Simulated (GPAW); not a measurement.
## NaCl (Pm-3m): refractive index against wavelength

The refractive index of NaCl (Pm-3m) below the direct gap (4.62 eV on the mesh) is read from one computed spectrum, n = √(Re ε).

Symmetry: Pm-3m, No. 221, cubic system. The conventional cell has a = 2.860 Å, b = 2.860 Å, c = 2.860 Å, α = 90.00°, β = 90.00°, γ = 90.00°. Around Cl on site b lie 8 Na at 2.48 Å. Around Na on site a lie 8 Cl at 2.48 Å.

Method: GPAW 26.7.0, RPBE, RPA, k-mesh 12×12×12, local fields up to 80 eV, Lorentzian half width 0.1 eV.

Launch of the response step: `OMP_NUM_THREADS=1 python df.py`. The run took 14 s, its band step included, on 1 thread of Intel(R) Xeon(R) Platinum 8488C (Sapphire Rapids), on a shared host.

| wavelength (nm) | photon energy E (eV) | n |
| --- | --- | --- |
| 1064 | 1.165 | 1.7526 |
| 850 | 1.459 | 1.7558 |
| 700 | 1.771 | 1.7600 |
| 633 | 1.959 | 1.7630 |
| 532 | 2.331 | 1.7698 |
| 450 | 2.755 | ? |
| 405 | 3.061 | 1.7876 |

In the single-oscillator model n² − 1 = E₀E_d/(E₀² − E²), so 1/(n² − 1) = E₀/E_d − E²/(E₀E_d) is linear in E².

Working, on the rows shown:

| x = E² (eV²) | y = 1/(n² − 1) |
| --- | --- |
| 1.35784 | 0.482717 |
| 2.12762 | 0.480115 |
| 3.13716 | 0.476735 |
| 3.83641 | 0.474345 |
| 5.43137 | 0.469001 |
| 9.37179 | 0.455474 |

Means: x̄ = 4.2104, ȳ = 0.47306. Σ(x − x̄)(y − ȳ) = -0.1424, Σ(x − x̄)² = 41.9. Slope = -0.1424 / 41.9 = -0.003399; intercept = ȳ − slope · x̄ = 0.48737. Turned back into n, the line misses the rows shown by at most 0.00011.

Task: Fill in the last column of the withheld row.

Result: At x = 7.5912 the line gives y = 0.46157, that is 1.7795. The run gave 1.7794, so the interpolation is off by 6.5e-05, 0.2 % of the range in the table.

Refitted with all rows, the slope is -0.003396 and the intercept 0.48737. These give E₀ = √(intercept/−slope) = 11.98 eV and E_d = E₀/intercept = 24.6 eV; E₀ is 2.6 times the direct gap. The electronic limit at long wavelengths, without lattice vibrations, is n = √(1 + 1/intercept) = 1.747. Excitons are left out; RPBE gaps are as a rule too small. The values come from a sum over the points of one k-mesh and carry its error, which grows as the direct gap shrinks.
